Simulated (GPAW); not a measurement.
Sr2TaGaO6 (I4/m), treated twice.

```cif
data_structure
_symmetry_space_group_name_H-M 'P 1'
_symmetry_Int_Tables_number 1
_cell_length_a 5.5790
_cell_length_b 5.5790
_cell_length_c 5.5790
_cell_angle_alpha 120.042
_cell_angle_beta 120.042
_cell_angle_gamma 89.927
_cell_volume 122.71
loop_
_atom_site_label
_atom_site_type_symbol
_atom_site_fract_x
_atom_site_fract_y
_atom_site_fract_z
_atom_site_occupancy
Sr1 Sr 0.75000 0.25000 0.50000 1
Sr2 Sr 0.25000 0.75000 0.50000 1
Ta3 Ta 0.50000 0.50000 0.00000 1
Ga4 Ga 0.00000 0.00000 0.00000 1
O5 O 0.24990 0.24990 0.00000 1
O6 O 0.75010 0.75010 0.00000 1
O7 O 0.23270 0.26710 0.49980 1
O8 O 0.26710 0.76730 0.03440 1
O9 O 0.76730 0.73290 0.50020 1
O10 O 0.73290 0.23270 0.96560 1
```

The cell and positions come from the Crystallography Open Database and are kept as given unless a step says otherwise. Spin-orbit coupling is left out unless a run names it.

The first (GPAW, G0W0 on LDA, PAW, 4×4×4 mesh, 199 bands, screening to 80 eV, Godby-Needs plasmon pole) moved the gap on the mesh from 3.94 eV to 5.97 eV.

**Question.** What gap does the second give (GPAW, G0W0 on LDA, PAW, 4×4×4 mesh, 199 bands, screening to 80 eV, full frequency, Hilbert transform)?

5.90 eV, that is −0.06 eV from the first. These two treatments agree here; that need not hold for other pole counts or grids.

These stock PAW sets were not made for GW; the filled d or f shell of Ga and Ta lies in the frozen core, which bears on start and correction.

In the G0W0 run levels were corrected at 1 k point alone, so a gap called «on the mesh» is the least over those, and an edge elsewhere would be missed.

Wall times in the study that this comes from, which may hold more runs than are used here (GPAW, LDA, Sr2TaGaO6, 10 atoms, k-mesh 4×4×4, cutoff 600 eV), all on 4 MPI ranks of Intel Xeon 6975P-C (Granite Rapids), shared host:

| run | bands | screening cutoff | frequencies | wall time |
| --- | --- | --- | --- | --- |
| states at fixed density | 209 | – | – | 2 min |
| G0W0 | 199 | 80 eV | plasmon pole | 7.3 min |
| G0W0 | 199 | 80 eV | full frequency | 9.8 min |

Each time is that of one step. Some steps read the files of earlier runs, which need not all be listed here.

[Paths, hosts, dates, memory and timing lines, banners, echoed tables and standing remarks are left out of the program output.]

[Logs are printed without paths, hosts, clocks, repeated set-up lines and the standing remarks that a program may print on its own settings, such as how far it seeks lower states.]

[Runs of the session that timed out or met a known fault of the program may be left out.]

[Hosts, paths, dates, database ids (printed as entryN), source tags and the programs' standing remarks are cut or masked in the printed files.]
